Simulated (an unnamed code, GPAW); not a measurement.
# How LiZnF3 (model structure) absorbs and reflects light, part 2 of 2

Aim: the dielectric function of LiZnF3 (model structure), and the optical constants that follow from it. The cell was made here by substitution or stacking, whether or not such a phase is known. It was built so: All Mg replaced by Zn and Na replaced by Li in the Pm-3m structure of NaMgF3. The cell is first relaxed with the unnamed code.

GPAW 26.7.0; DFT, revPBE, plane-wave PAW (GPAW data sets), scalar-relativistic, RPA, optical limit.

So far: Starting point; Relaxation.

**3. Ground state**

First the ground state: is it a metal or has it a gap?

This step: DFT, revPBE, plane-wave PAW (GPAW data sets), scalar-relativistic, ground state (GPAW 26.7.0).

Input file gs.py:

```python
from ase import Atoms
from ase.dft.bandgap import bandgap
from gpaw import GPAW, PW, FermiDirac

atoms = Atoms(['Zn', 'F', 'F', 'F', 'Li'],
              cell=[[4.07213421, 0.00000000, 0.00000000],
                    [0.00000000, 4.07213421, 0.00000000],
                    [0.00000000, 0.00000000, 4.07213421]],
              scaled_positions=[[0.50000000, 0.50000000, 0.50000000],
                                [1.00000000, 0.50000000, 0.50000000],
                                [0.50000000, 1.00000000, 0.50000000],
                                [0.50000000, 0.50000000, 0.00000000],
                                [0.00000000, 1.00000000, 0.00000000]],
              pbc=[True, True, True])
atoms.calc = GPAW(mode=PW(400), xc='revPBE', kpts={'size': (6, 6, 6), 'gamma': True},
                  occupations=FermiDirac(0.05), maxiter=150, txt='gs.txt')
print('energy (eV)', atoms.get_potential_energy())
print('Fermi level (eV)', atoms.calc.get_fermi_level())
print('valence electrons', atoms.calc.get_number_of_electrons())
print('gap (eV)', bandgap(atoms.calc, output=None)[0])
print('direct gap (eV)', bandgap(atoms.calc, direct=True, output=None)[0])
atoms.calc.write('gs.gpw')
```

Run with:

```bash
$ OMP_NUM_THREADS=1 python gs.py
```

Numbers of over 12 decimals in the logs are rounded to 6 here.

Output:

```text
__  _  _
 | _ |_)|_||  |
 |__||  | ||/\| - 26.7.0

Versions:
  Python: 3.12.14
  ASE:    3.29.0
  Numpy:  2.5.5
  Scipy:  1.18.1
  Libxc:  7.0.0

Input parameters:
  mode=PW(ecut=400.0),
  kpts=MonkhorstPack(size=(6, 6, 6), gamma=True),
  maxiter=150,
  occupations=Occupations(name='fermi-dirac', width=0.05, fixmagmom=False),
  xc=XC(name='revPBE')

Diagonalizing LCAO Hamiltonian
Converting LCAO to pw mode
    .---------.
   /|         |
  / |         |
 *  |         |
 | F|   Zn    |
 |  .-F-------.
 | /    F    /
 |/         /
 Li--------*

Atoms  # Å, Bohr magnetons
|   | symbol |        x |        y |        z |    initial magnetic moments |
| 0 |     Zn | 2.036067 | 2.036067 | 2.036067 | ( 0.0000,  0.0000,  0.0000) |
| 1 |      F | 4.072134 | 2.036067 | 2.036067 | ( 0.0000,  0.0000,  0.0000) |
| 2 |      F | 2.036067 | 4.072134 | 2.036067 | ( 0.0000,  0.0000,  0.0000) |
| 3 |      F | 2.036067 | 2.036067 | 0.000000 | ( 0.0000,  0.0000,  0.0000) |
| 4 |     Li | 0.000000 | 4.072134 | 0.000000 | ( 0.0000,  0.0000,  0.0000) |

Unit cell  # Å
| periodic |        x |        y |        z |  lengths |    angles |
|      yes | 4.072134 | 0.000000 | 0.000000 | 4.072134 | 90.000000 |
|      yes | 0.000000 | 4.072134 | 0.000000 | 4.072134 | 90.000000 |
|      yes | 0.000000 | 0.000000 | 4.072134 | 4.072134 | 90.000000 |

Number of symmetries: 48
Symmetry operations  # r_c * U_cc + t_c -> r_c
|    | kind |            matrix            |
|  0 |  E   |  1, 0, 0,  0, 1, 0,  0, 0, 1 |
|  1 |  σ   |  1, 0, 0,  0, 1, 0,  0, 0,-1 |
|  2 |  σ   |  1, 0, 0,  0, 0, 1,  0, 1, 0 |
|  3 |  C4  |  1, 0, 0,  0, 0, 1,  0,-1, 0 |
|  4 |  C4  |  1, 0, 0,  0, 0,-1,  0, 1, 0 |
|  5 |  σ   |  1, 0, 0,  0, 0,-1,  0,-1, 0 |
|  6 |  σ   |  1, 0, 0,  0,-1, 0,  0, 0, 1 |
|  7 |  C2  |  1, 0, 0,  0,-1, 0,  0, 0,-1 |
|  8 |  σ   |  0, 1, 0,  1, 0, 0,  0, 0, 1 |
|  9 |  C2  |  0, 1, 0,  1, 0, 0,  0, 0,-1 |
| 10 |  C3  |  0, 1, 0,  0, 0, 1,  1, 0, 0 |
| 11 |  S6  |  0, 1, 0,  0, 0, 1, -1, 0, 0 |
| 12 |  S6  |  0, 1, 0,  0, 0,-1,  1, 0, 0 |
| 13 |  C3  |  0, 1, 0,  0, 0,-1, -1, 0, 0 |
| 14 |  C4  |  0, 1, 0, -1, 0, 0,  0, 0, 1 |
| 15 |  S4  |  0, 1, 0, -1, 0, 0,  0, 0,-1 |
| 16 |  C3  |  0, 0, 1,  1, 0, 0,  0, 1, 0 |
| 17 |  S6  |  0, 0, 1,  1, 0, 0,  0,-1, 0 |
| 18 |  σ   |  0, 0, 1,  0, 1, 0,  1, 0, 0 |
| 19 |  C4  |  0, 0, 1,  0, 1, 0, -1, 0, 0 |
| 20 |  C2  |  0, 0, 1,  0,-1, 0,  1, 0, 0 |
| 21 |  S4  |  0, 0, 1,  0,-1, 0, -1, 0, 0 |
| 22 |  S6  |  0, 0, 1, -1, 0, 0,  0, 1, 0 |
| 23 |  C3  |  0, 0, 1, -1, 0, 0,  0,-1, 0 |
| 24 |  S6  |  0, 0,-1,  1, 0, 0,  0, 1, 0 |
| 25 |  C3  |  0, 0,-1,  1, 0, 0,  0,-1, 0 |
| 26 |  C4  |  0, 0,-1,  0, 1, 0,  1, 0, 0 |
| 27 |  σ   |  0, 0,-1,  0, 1, 0, -1, 0, 0 |
| 28 |  S4  |  0, 0,-1,  0,-1, 0,  1, 0, 0 |
| 29 |  C2  |  0, 0,-1,  0,-1, 0, -1, 0, 0 |
| 30 |  C3  |  0, 0,-1, -1, 0, 0,  0, 1, 0 |
| 31 |  S6  |  0, 0,-1, -1, 0, 0,  0,-1, 0 |
| 32 |  C4  |  0,-1, 0,  1, 0, 0,  0, 0, 1 |
| 33 |  S4  |  0,-1, 0,  1, 0, 0,  0, 0,-1 |
| 34 |  S6  |  0,-1, 0,  0, 0, 1,  1, 0, 0 |
| 35 |  C3  |  0,-1, 0,  0, 0, 1, -1, 0, 0 |
| 36 |  C3  |  0,-1, 0,  0, 0,-1,  1, 0, 0 |
| 37 |  S6  |  0,-1, 0,  0, 0,-1, -1, 0, 0 |
| 38 |  σ   |  0,-1, 0, -1, 0, 0,  0, 0, 1 |
| 39 |  C2  |  0,-1, 0, -1, 0, 0,  0, 0,-1 |
| 40 |  σ   | -1, 0, 0,  0, 1, 0,  0, 0, 1 |
| 41 |  C2  | -1, 0, 0,  0, 1, 0,  0, 0,-1 |
| 42 |  C2  | -1, 0, 0,  0, 0, 1,  0, 1, 0 |
| 43 |  S4  | -1, 0, 0,  0, 0, 1,  0,-1, 0 |
| 44 |  S4  | -1, 0, 0,  0, 0,-1,  0, 1, 0 |
| 45 |  C2  | -1, 0, 0,  0, 0,-1,  0,-1, 0 |
| 46 |  C2  | -1, 0, 0,  0,-1, 0,  0, 0, 1 |
| 47 |  i   | -1, 0, 0,  0,-1, 0,  0, 0,-1 |

BZ-sampling:
  Number of BZ points: 216
  Number of IBZ points: 20

  Monkhorst-Pack size: [6, 6, 6]
  Monkhorst-Pack shift: [0.083333, 0.083333, 0.083333]

K-points  # in reciprocal-cell coordinates
|     |                                coordinates |     weight |
|   0 | (  0.00000000,   0.00000000,   0.00000000) | 0.00462963 |
|   1 | (  0.16666667,   0.00000000,   0.00000000) | 0.02777778 |
|   2 | (  0.16666667,   0.16666667,   0.00000000) | 0.05555556 |
|   3 | (  0.16666667,   0.16666667,   0.16666667) | 0.03703704 |
|   4 | (  0.33333333,   0.00000000,   0.00000000) | 0.02777778 |
|   5 | (  0.33333333,   0.16666667,   0.00000000) | 0.11111111 |
|   6 | (  0.33333333,   0.16666667,   0.16666667) | 0.11111111 |
|   7 | (  0.33333333,   0.33333333,   0.00000000) | 0.05555556 |
|   8 | (  0.33333333,   0.33333333,   0.16666667) | 0.11111111 |
|   9 | (  0.33333333,   0.33333333,   0.33333333) | 0.03703704 |
| ... |                                            |            |
|  19 | (  0.50000000,   0.50000000,   0.50000000) | 0.00462963 |

Plane wave coefficients: 1253
Cutoff: 400.0 eV

Spin-components: 1 (collinear spins)
Bands:           25
Projectors:      24
Spin-degeneracy: 2
Datatype:        complex128

Parallelization:
  kpt:    1
  domain: 1
  band:   1

Density:
  Valence electrons: 34.0
  Components: 1
  Grid points: [20 20 20]
  Charge: 0.0  # |e|

Potential:
  Grid points: [20 20 20]

species:
  Zn:
    name:    Zinc
    id:
    Z:       30.0
    valence: 12
    core:    18
    charge:  0.0  # [|e|]
    compensation charges:
      type: gauss
      rc: 0.37  # [Å]
      lmax: 2
    cutoffs:
      filter: 2.14  # [Å]
      core: 2.28  # [Å]
    projectors
    | kind |    occ | energy [eV] | rcut [Å] |
    |   4s |  2.000 |      -5.896 |    1.286 |
    |   4p |  0.000 |      -1.089 |    1.270 |
    |   3d | 10.000 |     -10.079 |    1.180 |
    |    s |        |      21.315 |    1.286 |
    |    p |        |      26.122 |    1.270 |
    |    d |        |      17.133 |    1.180 |

    Using partial waves for Zn as LCAO basis

  F:
    name:    Fluorine
    id:
    Z:       9.0
    valence: 7
    core:    2
    charge:  0.0  # [|e|]
    compensation charges:
      type: gauss
      rc: 0.20  # [Å]
      lmax: 2
    cutoffs:
      filter: 1.14  # [Å]
      core: 0.74  # [Å]
    projectors
    | kind |    occ | energy [eV] | rcut [Å] |
    |   2s |  2.000 |     -29.933 |    0.635 |
    |   2p |  5.000 |     -11.043 |    0.635 |
    |    s |        |      -2.721 |    0.635 |
    |    p |        |      16.168 |    0.635 |
    |    d |        |       0.000 |    0.635 |

    Using partial waves for F as LCAO basis

  Li:
    name:    Lithium
    id:
    Z:       3.0
    valence: 1
    core:    2
    charge:  0.0  # [|e|]
    compensation charges:
      type: gauss
      rc: 0.33  # [Å]
      lmax: 2
    cutoffs:
      filter: 1.91  # [Å]
      core: 2.55  # [Å]
    projectors
    | kind |    occ | energy [eV] | rcut [Å] |
    |   2s |  1.000 |      -2.883 |    1.058 |
    |   2p |  0.000 |      -1.096 |    1.058 |
    |    s |        |      24.328 |    1.058 |

    Using partial waves for Li as LCAO basis

Reference energy: -57216.452695  # eV

eigensolver:
  PPCG
  Converge bands: occupied
  niter=2

density mixing:
  MSR1-Mixer
  Pratt-step length: 0.05
  Maximum mixing coefficient: 0.75
  Old densities: 10
  SVD Regularization: 0.005
  Good broyden scale: 1.0
  Trust region scale: 1.0
  Backstep threshold: 4.0
  History deletion threshold: 6.0
  Fourier metric: weight=20.0, sigma=0.015

occupation numbers:
  Fermi-Dirac:
    width: 0.0500  # eV

poisson solver:
  ecut: 3200.0  # eV

xc functional:
  name: revPBE with 2 nearest neighbor stencil

convergence criteria:
- Maximum [total energy] change in last 3 cyles: 0.0005 eV / valence electron
- Maximum integral of absolute [dens]ity change: 0.0001 electrons / valence electron
- Maximum integral of absolute [eigenst]ate change: 4e-08 eV^2 / valence electron
maximum number of iterations: 150

SCF iterations
|iter     |      energy | eigst |  dens |
|iter:   1||  -16.861375 | -0.26 |       |
|iter:   2||  -16.535255 | -1.53 | -1.07 |
|iter:   3||  -15.548400 | -0.43 | -1.11 |
|iter:   4||  -15.550039 | -2.92 | -1.54 |
|iter:   5||  -15.560964c| -2.22 | -1.91 |
|iter:   6||  -15.561899c| -4.53 | -2.86 |
|iter:   7||  -15.562163c| -5.08 | -3.21 |
|iter:   8||  -15.562178c| -6.24 | -3.83 |
|iter:   9||  -15.562179c| -6.23 | -4.42c|
|iter:  10||  -15.562179c| -7.93c| -5.11c|

Converged in 10 steps
Energy contributions relative to reference atoms: (reference = -57216.452695)

Energy contributions:
  Kinetic:          17.011437
  Coulomb:         -11.727042
  Zero:              0.596749
  External:          0.000000
  Xc:              -21.443324
  Entropy:          -0.000000
  Spinorbit:         0.000000
  ----------------------------
  Free energy:     -15.562179
  Extrapolated:    -15.562179

dipole moment: (-14.611252, -14.611252, -14.611252)  # |e|*Ang

Fermi level: 1.287
Eigenvalues  # (at kpt = [0.000, 0.000, 0.000])
| band index |      eig [eV] | occ [0-2] |
|          0 |       -21.698 |     2.000 |
|        ... |               |           |
|          9 |        -2.896 |     2.000 |
|         10 |        -2.896 |     2.000 |
|         11 |        -1.880 |     2.000 |
|         12 |        -1.880 |     2.000 |
|         13 |        -1.880 |     2.000 |
|         14 |        -1.873 |     2.000 |
|         15 |        -1.873 |     2.000 |
|         16 |        -1.873 |     2.000 |
|         17 |         3.342 |     0.000 |
|         18 |         7.681 |     0.000 |
|         19 |        10.992 |     0.000 |
|         20 |        10.992 |     0.000 |
|         21 |        10.992 |     0.000 |
|         22 |        12.699 |     0.000 |
|         23 |        12.699 |     0.000 |
|         24 |        16.580 |     0.000 |

Gap: 3.255 eV
Transition (v -> c):
  (s=0, k=17, n=16, [0.50, 0.50, 0.17]) -> (s=0, k=0, n=17, [0.00, 0.00, 0.00])
Direct/indirect transitions are different
Direct gap: 5.215 eV
Transition at: (s=0, k=0, n=16, [0.00, 0.00, 0.00])

--- standard output ---
energy (eV) -15.562179
Fermi level (eV) 1.287409
valence electrons 34.0
gap (eV) 3.255471
direct gap (eV) 5.215091
```

This step gave:

| Property | Result |
| --- | --- |
| energy | -15.56 eV |
| Fermi energy | 1.287 eV |
| gap on the k-mesh | 3.255 eV |
| direct gap on the mesh | 5.215 eV |
| electrons | 34 |

There is a gap, 3.26 eV on this mesh (points off the mesh can give less), so no carriers' term is needed.

**4. Bands for the response**

The response needs many more empty bands than the density does.

This step: DFT, revPBE, plane-wave PAW (GPAW data sets), scalar-relativistic, bands at fixed density (GPAW 26.7.0).

Input file nscf.py:

```python
from ase.dft.bandgap import bandgap
from gpaw import GPAW, FermiDirac

calc = GPAW('gs.gpw').fixed_density(kpts={'size': (6, 6, 6), 'gamma': True}, nbands=47, convergence={'bands': 41},
                                    occupations=FermiDirac(0.001), txt='nscf.txt')
print('gap (eV)', bandgap(calc, output=None)[0])
print('direct gap (eV)', bandgap(calc, direct=True, output=None)[0])
print('top band over the Fermi level (eV)', min(calc.get_eigenvalues(kpt=k)[40] for k in range(len(calc.get_ibz_k_points()))) - calc.get_fermi_level())
calc.write('full.gpw', mode='all')
```

Run with:

```bash
$ OMP_NUM_THREADS=1 python nscf.py
```

Output:

```text
Diagonalizing LCAO Hamiltonian
Converting LCAO to pw mode
convergence criteria:
- Maximum integral of absolute [eigenst]ate change: 4e-08 eV^2 / valence electron
maximum number of iterations: 150

SCF iterations
|iter     |      energy | eigst |  dens |
|iter:   1||             | +3.41 |       |
|iter:   2||             | +2.28 |       |
|iter:   3||             | +1.80 |       |
|iter:   4||             | +1.08 |       |
|iter:   5||             | +0.48 |       |
|iter:   6||             | -0.43 |       |
|iter:   7||             | -1.12 |       |
|iter:   8||             | -2.04 |       |
|iter:   9||             | -2.75 |       |
|iter:  10||             | -3.61 |       |
|iter:  11||             | -4.35 |       |
|iter:  12||             | -5.15 |       |
|iter:  13||             | -5.92 |       |
|iter:  14||             | -7.08 |       |
|iter:  15||             | -7.93c|       |
SCF steps: 15
  __  _  _
 | _ |_)|_||  |
 |__||  | ||/\| - 26.7.0

Versions:
  Python: 3.12.14
  ASE:    3.29.0
  Numpy:  2.5.5
  Scipy:  1.18.1
  Libxc:  7.0.0

Input parameters:
  mode=PW(ecut=400.0),
  convergence={'bands': 41},
  gpts=array([20, 20, 20]),
  kpts=MonkhorstPack(size=(6, 6, 6), gamma=True),
  maxiter=150,
  nbands=47,
  occupations=Occupations(name='fermi-dirac', width=0.001, fixmagmom=False),
  parallel={},
  xc=XC(name='revPBE')

--- standard output ---
gap (eV) 3.255471
direct gap (eV) 5.215091
top band over the Fermi level (eV) 26.049275
```

**5. Dielectric function, RPA**

Transitions between filled and empty bands, summed over the zone, give the optical response, so mesh, band count and broadening shape it.

The induced potential is part of this response.

This step: DFT, revPBE, plane-wave PAW (GPAW data sets), scalar-relativistic, RPA, optical limit (GPAW 26.7.0).

Input file df.py:

```python
from gpaw.response.df import DielectricFunction

df = DielectricFunction('full.gpw', frequencies={'type': 'nonlinear', 'domega0': 0.03, 'omega2': 8},
                        ecut=80,
                        eta=0.1,
                        nbands=41,
                        txt='df.txt')
for direction in ['x']:
    df.get_dielectric_function(xc='RPA', direction=direction, filename=f'df_{direction}.csv')
```

Run with:

```bash
$ OMP_NUM_THREADS=1 python df.py
```

Output:

```text
Using integrator: PointIntegrator
NonLinearFrequencyDescriptor(from 0.000 to 52.232 eV, 471 points)
Nonperiodic BCs:  [False False False]
Using integrator: PointIntegrator
NonLinearFrequencyDescriptor(from 0.000 to 52.232 eV, 471 points)
Nonperiodic BCs:  [False False False]

Calculating chi0 body with:
    Ground state adapter containing:
    Number of spins: 1
    Number of kpoints: 216
    Number of irreducible kpoints: 20
    Number of completely occupied states: 17
    Number of partially occupied states: 17

    Linear response parametrization:
    q_c: [0.0, 0.0, 0.0]
    Number of frequency points: 471
    Planewave cutoff: 80.0
    Number of bands: 41
    Number of planewaves: 93
    Broadening (eta): 0.1

Integrating chi0 body.

Symmetries of q_c:
    Direct symmetries (Uq -> q): 48
    Indirect symmetries (TUq -> q): 0
In total 48 allowed symmetries.

20 groups of equivalent kpoints. 90.740741% reduction.

Integral kind: spectral function

Calculating chi0 optical extensions with:
    Ground state adapter containing:
    Number of spins: 1
    Number of kpoints: 216
    Number of irreducible kpoints: 20
    Number of completely occupied states: 17
    Number of partially occupied states: 17

    Linear response parametrization:
    Number of frequency points: 471
    Planewave cutoff: 80.0
    Number of bands: 41
    Number of planewaves: 93
    Broadening (eta): 0.1
Integrating chi0 head and wings.

Symmetries of q_c:
    Direct symmetries (Uq -> q): 48
    Indirect symmetries (TUq -> q): 0
In total 48 allowed symmetries.

20 groups of equivalent kpoints. 90.740741% reduction.

Integral kind: spectral function wings
```

This step gave:

* electronic dielectric constant ε∞, mean over x, y and z (by symmetry where fewer were run): 2.076

The Im ε, E ∥ x has structure finer than the step of the table below, so its rows give means over 1 eV, whole bins alone (the curve runs from 0 to 19.9 eV). Peaks (eV: height): 5.6: 1.45, 6.0: 1.39, 6.5: 1.40, 7.0: 1.66, 12.7: 1.80, 13.8: 1.5, 14.8: 1.37.

Sum at mesh points, not converged in k; values under the direct gap are tails of Lorentzian lines. Im ε, E ∥ x against photon energy; means over each step:

```csv
photon energy (eV),"Im ε, E ∥ x"
1,0.00254
2,0.00575
3,0.0111
4,0.0242
5,0.190
6,1.14
7,1.27
8,1.04
9,0.961
10,0.973
11,0.991
12,1.40
13,1.42
14,1.30
15,1.27
16,1.10
17,0.596
18,0.499
19,0.832
```

The reflectivity at normal incidence, E ∥ x has structure finer than the step of the table below, so its rows give means over 0.5 eV, whole bins alone (the curve runs from 0 to 19.9 eV). Peaks (eV: height): 5.56: 10.3, 5.97: 8.89, 6.28: 8.32, 6.93: 8.56, 12.67: 9.81, 15.05: 8.09, 16.03: 11.3.

Sum at mesh points, not converged in k. The reflectivity at normal incidence, E ∥ x by photon energy; means over each step:

```csv
photon energy (eV),"reflectivity at normal incidence, E ∥ x (%)"
0.5,3.27
1.0,3.31
1.5,3.38
2.0,3.48
2.5,3.63
3.0,3.82
3.5,4.10
4.0,4.50
4.5,5.15
5.0,6.45
5.5,8.48
6.0,7.43
6.5,7.42
7.0,7.22
7.5,5.90
8.0,4.84
8.5,4.78
9.0,4.18
9.5,4.59
10.0,4.49
10.5,4.66
11.0,4.62
11.5,5.55
12.0,7.06
12.5,8.36
13.0,7.27
13.5,5.97
14.0,7.30
14.5,6.41
15.0,7.51
15.5,7.55
16.0,9.50
16.5,7.34
17.0,5.42
17.5,1.87
18.0,1.25
18.5,3.17
19.0,3.30
19.5,5.49
```

The Im ε, E ∥ x has structure finer than the step of the table below, so its rows give means over 0.5 eV, whole bins alone (the curve runs from 0 to 19.9 eV). Peaks (eV: height): without local fields 5.61: 1.54, 6.02: 1.44, 6.49: 1.42, 6.99: 1.70, 12.02: 1.87, 12.59: 1.88, 13.77: 1.56; with local fields 5.61: 1.45, 6.02: 1.39, 6.49: 1.40, 6.99: 1.66, 12.67: 1.80, 13.77: 1.5, 14.77: 1.37.

Sum at mesh points, not converged in k; values under the direct gap are tails of Lorentzian lines. The Im ε, E ∥ x by photon energy; means over each step:

```csv
photon energy (eV),without local fields,with local fields
0.5,0.00129,0.00122
1.0,0.00265,0.00252
1.5,0.00417,0.00397
2.0,0.00598,0.00570
2.5,0.00828,0.00789
3.0,0.0114,0.0109
3.5,0.0161,0.0154
4.0,0.0242,0.0231
4.5,0.0426,0.0406
5.0,0.162,0.153
5.5,0.839,0.794
6.0,1.08,1.04
6.5,1.28,1.25
7.0,1.43,1.39
7.5,1.20,1.17
8.0,1.08,1.07
8.5,0.975,0.941
9.0,0.948,0.919
9.5,1.00,0.954
10.0,1.03,0.957
10.5,1.12,0.984
11.0,1.15,0.994
11.5,1.35,1.10
12.0,1.72,1.43
12.5,1.76,1.62
13.0,1.35,1.39
13.5,1.26,1.24
14.0,1.43,1.36
14.5,1.33,1.24
15.0,1.36,1.28
15.5,1.34,1.23
16.0,1.21,1.14
16.5,0.930,0.830
17.0,0.670,0.591
17.5,0.457,0.377
18.0,0.599,0.465
18.5,0.954,0.783
19.0,0.877,0.760
19.5,0.912,0.876
```

The loss function −Im 1/ε at q → 0, E ∥ x has structure finer than the step of the table below, so its rows give means over 0.5 eV, whole bins alone (the curve runs from 0 to 19.9 eV). Peaks (eV: height): 8.03: 0.329, 17.07: 1.04, 18.85: 0.623, 19.69: 0.841.

Sum at mesh points, not converged in k; values under the direct gap are tails of Lorentzian lines. Table of loss function −Im 1/ε at q → 0, E ∥ x by energy loss; means over each step:

```csv
energy loss (eV),"loss function −Im 1/ε at q → 0, E ∥ x"
0.5,2.8e-4
1.0,5.8e-4
1.5,9.0e-4
2.0,0.00126
2.5,0.00169
3.0,0.00223
3.5,0.00297
4.0,0.00411
4.5,0.00636
5.0,0.0184
5.5,0.0799
6.0,0.129
6.5,0.172
7.0,0.240
7.5,0.233
8.0,0.289
8.5,0.214
9.0,0.252
9.5,0.232
10.0,0.243
10.5,0.242
11.0,0.255
11.5,0.224
12.0,0.281
12.5,0.331
13.0,0.440
13.5,0.410
14.0,0.468
14.5,0.477
15.0,0.544
15.5,0.581
16.0,0.754
16.5,0.915
17.0,0.982
17.5,0.580
18.0,0.353
18.5,0.460
19.0,0.530
19.5,0.712
```

From ε follow the optical constants at some laser and lamp lines:

```csv
wavelength (nm),n,k,R (%),1/α
1550,1.44,0.001,3.3,180 µm
1064,1.45,0.001,3.3,82 µm
532,1.47,0.002,3.6,18 µm
450,1.48,0.003,3.7,11 µm
405,1.49,0.004,3.8,8.5 µm
365,1.50,0.005,4.0,6.2 µm
193,1.62,0.403,7.8,38 nm
```

Below the direct gap, k and the depth come from the tails of the Lorentzian lines, not from transitions.

Rows near the edge hang on the gap, which this functional as a rule makes too small, and phonon-assisted absorption is left out.

**6. Results**

```json
{"electronic dielectric constant ε∞, mean over x, y and z (by symmetry where fewer were run) (RPA)": "2.08"}
```

At this level (revPBE, RPA) LiZnF3 has ε∞ = 2.08 and n = 1.44 at 1550 nm. The cell grew by 53.9 % in volume. On the mesh the gap is 3.26 eV and the least direct gap 5.22 eV, so on this mesh the band edges lie at different points. Local fields change the static value along x from 2.13 to 2.08 (-3 %). Excitons and phonon-assisted transitions are missing; revPBE gaps are as a rule too small, which pulls the onset down and ε∞ up. The cell grew by 54 % in the relaxation, which can come from the guessed start or, where layers or molecules are weakly bound, from the missing dispersion term; a larger cell lowers ε. In this version of GPAW the matrix elements of the optical limit are incomplete, which can lower ε − 1 by up to a tenth where first-row anions or d states rule, and shift it by more in d metals. The sum runs over mesh points 0.26 Å⁻¹ apart with no interpolation, so peaks are partly noise of the mesh and static values carry its error.

[Machine, clock and banner lines and Python warnings are left out of the logs.]

[Logs are printed without paths, hosts, clocks, repeated set-up lines and the standing remarks that a program may print on its own settings, such as how far it seeks lower states.]

[Hosts, paths, dates, database ids (printed as entryN), source tags and the programs' standing remarks are cut or masked in the printed files.]
